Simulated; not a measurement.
**Ba2SrP2 (model structure): convergence and level of theory in optics**

Aim: to see which settings the spectrum of Ba2SrP2 (model structure) depends on, and what each costs. The structure is a model built here, which may or may not match a known phase.

Program: an electronic-structure code. Level of theory: DFT, PBE, plane-wave PAW, default files, scalar-relativistic, independent-particle optical response without local fields. Results are calculated unless marked as measured.

This is a report of a sequence of runs, with most program output left out.

## Step 1: The structure

The cell holds 5 atoms: 2 Ba, 1 Sr and 2 P. Its edges and angles: a = 4.263 Å, b = 4.263 Å, c = 36.834 Å, α = 90.0°, β = 90.0°, γ = 120.0°. All N replaced by P in a single layer of Ba2SrN2. Vacuum lies along c. The height across the vacuum is the one that the program set for its solve, not the one typed.

## Step 2: Relaxation

The structure was built or cut out here, so it is relaxed before any spectrum is computed.

This step: DFT, PBE, plane-wave PAW, default files, scalar-relativistic, relaxation.

Input file input.yaml:

```yaml
crystal:
  lattice:
    - [4.26264815, 0.0, 0.0]
    - [-2.13132408, 3.69156159, 0.0]
    - [0.0, 0.0, 22.00948249]
  atoms:
    - { symbol: Ba, position: [0.0, 0.0, 0.35194578] }
    - { symbol: Ba, position: [0.33333333, 0.66666667, 0.64805422] }
    - { symbol: Sr, position: [0.66666667, 0.33333333, 0.5] }
    - { symbol: P, position: [0.0, 0.0, 0.58364495] }
    - { symbol: P, position: [0.33333333, 0.66666667, 0.41635505] }
  periodic: [true, true, false]
kpoints:
  mp_grid: { grid: [7, 7, 1] }
scf:
  occupations: { method: fermi_dirac, width: 0.05 }
hamiltonian:
  xc: pbe
  pseudopotentials: { kind: paw }
output:
  forces: true
  stress: true
relax:
  f_tol: 0.02
  max_steps: 50
  cell: {}
```

On the command line:

```console
$ dft run input.yaml --threads 4 --pin off --max-ram 8192MiB --backend cpu --events-out ev --progress --plain --runs-dir out
```

Elapsed: 14 s, on 4 threads of Intel Xeon Platinum 8488C (Sapphire Rapids), shared host; peak memory 1.1 GiB.

With the open boundary the program solves in a cell lengthened to 36.8 Å along the normal; volumes below are of that cell.

The steps of the relaxation:

```tsv
step	energy less that of the first step (eV)	largest force component (eV/Å)	volume (Å³)
1	0.0000	1.3462	579.62
2	-0.4904	0.4834	605.48
3	-0.7075	0.2247	644.75
4	-0.8024	0.1292	693.16
5	-0.8081	0.0310	701.70
6	-0.8085	0.0096	703.94
7*	-0.8156	0.0096	703.94
```

Relaxation steps marked * repeat the geometry before them on a plane-wave basis chosen anew for their cell, so energy and pressure can jump there.

Forces are held to the 12 operations that the run works with; a distortion that breaks them can't arise in this run.

```tsv
cell as run	before	after	change
a (Å)	4.263	4.698	+10.2 %
b (Å)	4.263	4.698	+10.2 %
```

The atoms that moved most (Å, along periodic axes as changes of fractional coordinates times the final cell, across vacuum about the mean position):

```tsv
atom	dx	dy	dz	length
Ba1	0.000	0.000	0.050	0.050
Ba2	0.000	0.000	-0.050	0.050
P4	0.000	0.000	0.007	0.007
P5	0.000	0.000	-0.007	0.007
```

The relaxed structure:

```cif
data_structure
_symmetry_space_group_name_H-M 'P 1'
_symmetry_Int_Tables_number 1
_cell_length_a 4.6976
_cell_length_b 4.6976
_cell_length_c 36.8344
_cell_angle_alpha 90.000
_cell_angle_beta 90.000
_cell_angle_gamma 120.000
_cell_volume 703.94
loop_
_atom_site_label
_atom_site_type_symbol
_atom_site_fract_x
_atom_site_fract_y
_atom_site_fract_z
_atom_site_occupancy
Ba1 Ba 0.00000 0.00000 0.21164 1
Ba2 Ba 0.33333 0.66667 0.38588 1
Sr3 Sr 0.66667 0.33333 0.29876 1
P4 P 0.00000 0.00000 0.34893 1
P5 P 0.33333 0.66667 0.24860 1
```

The relaxation ends with a largest force component of 0.0096 eV/Å.

## Step 3: Spectrum

With the density converged, the vertical transitions are summed over the zone.

This step: DFT, PBE, plane-wave PAW, default files, scalar-relativistic, independent-particle optical response without local fields.

Input file input.yaml:

```yaml
crystal:
  lattice:
    - [4.6975974202, 3.2e-09, 0.0]
    - [-2.3487987128, 4.068238701, 0.0]
    - [0.0, 0.0, 21.42]
  atoms:
    - { symbol: Ba, position: [0.0, 0.0, 0.3501872112] }
    - { symbol: Ba, position: [0.3333333333, 0.6666666667, 0.6498127888] }
    - { symbol: Sr, position: [0.6666666667, 0.3333333333, 0.5] }
    - { symbol: P, position: [0.0, 0.0, 0.5862630805] }
    - { symbol: P, position: [0.3333333333, 0.6666666667, 0.4137369195] }
kpoints:
  mp_grid: { grid: [7, 7, 1] }
scf:
  occupations: { method: gaussian, width: 0.02 }
hamiltonian:
  xc: pbe
  pseudopotentials: { kind: paw }
output:
  optics:
    e_range: [0, 20]
    de: 0.05
    sigma: 0.05
    nscf_kmesh: { grid: [9, 9, 1] }
    bands: { spectra_wanted_up_to: 20 }
```

It took 89 s on 4 threads; peak memory 2.4 GiB.

This step gave:

| Property | Result |
| --- | --- |
| static polarisability along x | 9.227 Å |
| onset (0.5 % absorbance, or the direct gap if higher) | 0.4509 eV |
| strongest absorbance peak | 2.427 eV |
| peak absorbance | 16.11 % |
| least direct gap on the mesh | 0.4509 eV |
| bands summed | 155 |
| spectra valid up to | 22.88 eV |
| program's estimate of the k-sum error in Im epsilon | 0.07 % |
| electrons in the f-sum | 37.34 |

The absorbance of the free sheet, E ∥ x or y has structure finer than the step of the table below, so its rows give means over 1 eV, whole bins alone (the curve runs from 0 to 20 eV). Peaks (eV: height): 2.5: 15.6, 2.6: 14.8, 4.2: 13.8, 4.8: 15.4, 5.0: 15.8, 5.4: 15.6, 17.9: 14.7.

Table of absorbance of the free sheet, E ∥ x or y by photon energy; means over each step:

photon energy (eV), absorbance of the free sheet, E ∥ x or y (%) and a bar from the least value:
```
        1        2.5 
        2        6.9 ############
        3       11.5 ########################
        4       11.2 #######################
        5       13.9 ##############################
        6       12.1 #########################
        7        8.8 ################
        8        5.4 #######
        9        3.1 ##
       10        3.3 ##
       11        3.8 ###
       12        3.5 ###
       13        2.9 #
       14        4.4 #####
       15        7.9 ##############
       16        9.1 #################
       17        8.8 ################
       18       11.9 #########################
       19        8.7 ################
```

## Step 4: Functional PBEsol

Another local or semilocal functional on the same cell shows how much of the result is the choice of functional.

This step: DFT, PBEsol, plane-wave PAW, default files, scalar-relativistic, independent-particle optical response without local fields.

Edit input.yaml of step 3 so:

```diff
@@ -16,3 +16,3 @@
 hamiltonian:
-  xc: pbe
+  xc: pbesol
   pseudopotentials: { kind: paw }
```

Run time: 1.7 min. Hardware: 4 threads; peak memory 2.3 GiB.

Numbers from this step:

```
static polarisability along x                         : 9.110 Å
onset (0.5 % absorbance, or the direct gap if higher) : 0.4980 eV
strongest absorbance peak                             : 2.428 eV
peak absorbance                                       : 16.69 %
least direct gap on the mesh                          : 0.4980 eV
spectra valid up to                                   : 22.92 eV
electrons in the f-sum                                : 37.35
```

The absorbance of the free sheet has structure finer than the step of the table below, so its rows give means over 0.5 eV, whole bins alone (the curve runs from 0 to 20 eV). Peaks (eV: height): base run 2.45: 15.6, 2.65: 14.8, 4.15: 13.8, 4.75: 15.4, 5.05: 15.8, 5.40: 15.6, 17.95: 14.7; functional PBEsol 2.45: 16.2, 2.65: 13.5, 4.75: 15.3, 5.00: 15.3, 5.40: 15.3, 6.25: 13.4, 17.95: 15.8.

The runs together. Absorbance of the free sheet against photon energy; means over each step:

```tsv
photon energy (eV)	base run (%)	functional PBEsol (%)
0.5	1.04	0.947
1.0	2.52	2.46
1.5	3.38	3.79
2.0	5.88	6.37
2.5	12.3	12.8
3.0	12.0	12.1
3.5	9.52	9.46
4.0	11.7	12.1
4.5	12.5	13.1
5.0	14.3	14.0
5.5	14.1	14.1
6.0	10.9	10.7
6.5	12.0	11.7
7.0	8.55	8.51
7.5	6.94	6.80
8.0	5.10	4.95
8.5	3.68	3.67
9.0	3.11	3.22
9.5	3.34	3.33
10.0	3.39	3.34
10.5	3.34	3.31
11.0	3.79	3.72
11.5	3.82	3.72
12.0	3.51	3.41
12.5	3.45	3.38
13.0	3.00	2.87
13.5	2.37	2.36
14.0	3.24	4.18
14.5	8.64	8.79
15.0	8.16	7.66
15.5	7.29	7.31
16.0	8.71	8.89
16.5	9.98	9.70
17.0	7.90	8.05
17.5	10.8	10.9
18.0	13.5	13.5
18.5	9.58	9.17
19.0	9.05	9.00
19.5	6.08	6.00
```

The static polarisability goes from 9.23 to 9.11 Å, the least direct gap goes from 0.451 to 0.498 eV, the onset goes from 0.451 to 0.498 eV and the strongest peak stays at 2.43 eV, at about the same cost.

## Step 5: Uniaxial strain, x +2.0 %

How does the response follow a deformation of the cell?

This step: DFT, PBE, plane-wave PAW, default files, scalar-relativistic, independent-particle optical response without local fields.

Edit input.yaml of step 4 so:

```diff
@@ -2,4 +2,4 @@
   lattice:
-    - [4.6975974202, 3.2e-09, 0.0]
-    - [-2.3487987128, 4.068238701, 0.0]
+    - [4.7915493686, 3.2e-09, 0.0]
+    - [-2.3957746871, 4.068238701, 0.0]
     - [0.0, 0.0, 21.42]
@@ -16,3 +16,3 @@
 hamiltonian:
-  xc: pbesol
+  xc: pbe
   pseudopotentials: { kind: paw }
@@ -23,3 +23,3 @@
     sigma: 0.05
-    nscf_kmesh: { grid: [9, 9, 1] }
+    nscf_kmesh: { grid: [10, 10, 1] }
     bands: { spectra_wanted_up_to: 20 }
```

Run time: 3 min. Hardware: 4 threads; peak memory 3.8 GiB.

Read-outs, printed or worked out from the files:

| Property | Result |
| --- | --- |
| static polarisability along x | 8.739 Å |
| onset (0.5 % absorbance, or the direct gap if higher) | 0.4670 eV |
| strongest absorbance peak | 4.694 eV |
| peak absorbance | 15.95 % |
| least direct gap on the mesh | 0.4273 eV |
| bands summed | 159 |
| spectra valid up to | 23.19 eV |
| program's estimate of the k-sum error in Im epsilon | 0.12 % |
| electrons in the f-sum | 37.38 |

The atoms keep their fractional positions in the strained cell; they aren't relaxed.

The static polarisability goes from 9.23 to 8.74 Å, the least direct gap goes from 0.451 to 0.427 eV, the onset goes from 0.451 to 0.467 eV and the strongest peak, at 2.43 eV before, now lies at 4.69 eV (another peak of like height takes the lead), at 2.0 times the base run's time.

## Step 6: Cost and result

Times are for 4 threads of Intel Xeon Platinum 8488C (Sapphire Rapids), shared host. The runs compared:

```tsv
no.	run	strongest absorbance peak (eV)	static polarisability along x (Å)	least direct gap on the mesh (eV)	onset (0.5 % absorbance, or the direct gap if higher) (eV)	time	memory (GiB)
1	spectrum	2.427	9.227	0.4509	0.4509	89 s	2.4
2	functional PBEsol	2.428	9.110	0.4980	0.4980	1.7 min	2.3
3	uniaxial strain, x +2.0 %	4.694	8.739	0.4273	0.4670	3 min	3.8
```

## Step 7: Results

```
static polarisability along x                         : 9.23 Å
onset (0.5 % absorbance, or the direct gap if higher) : 0.451 eV
strongest absorbance peak                             : 2.43 eV
peak absorbance                                       : 16.1 %
```

**Reading.** The static polarisability moves most in “uniaxial strain, x +2.0 %” (-5 %) and “functional PBEsol” (-1 %). In the base run the highest peak of the absorbance is 16.1 % of normally incident light, at 2.43 eV (E ∥ x, up to 20 eV). Excitons and phonon-assisted transitions are missing, and so are local fields; PBE gaps are as a rule too small, which pulls the onset down and the polarisability up. In the base run ε includes the program's bounded estimate of what the bands above those summed add. Spin-orbit coupling is left out although heavy atoms are present. In the base run the cell is 21.4 Å high, and the in-plane polarisability is (ε − 1) times that height over 4π; a run in another cell uses its own height. Besides steps told in other documents, this task had 1 step that ran out of time; those not told in a step above aren't shown.

[Logs are printed without paths, hosts, clocks, repeated set-up lines and the standing remarks that a program may print on its own settings, such as how far it seeks lower states.]

[Hosts, paths, dates, database ids (printed as entryN), source tags and the programs' standing remarks are cut or masked in the printed files.]
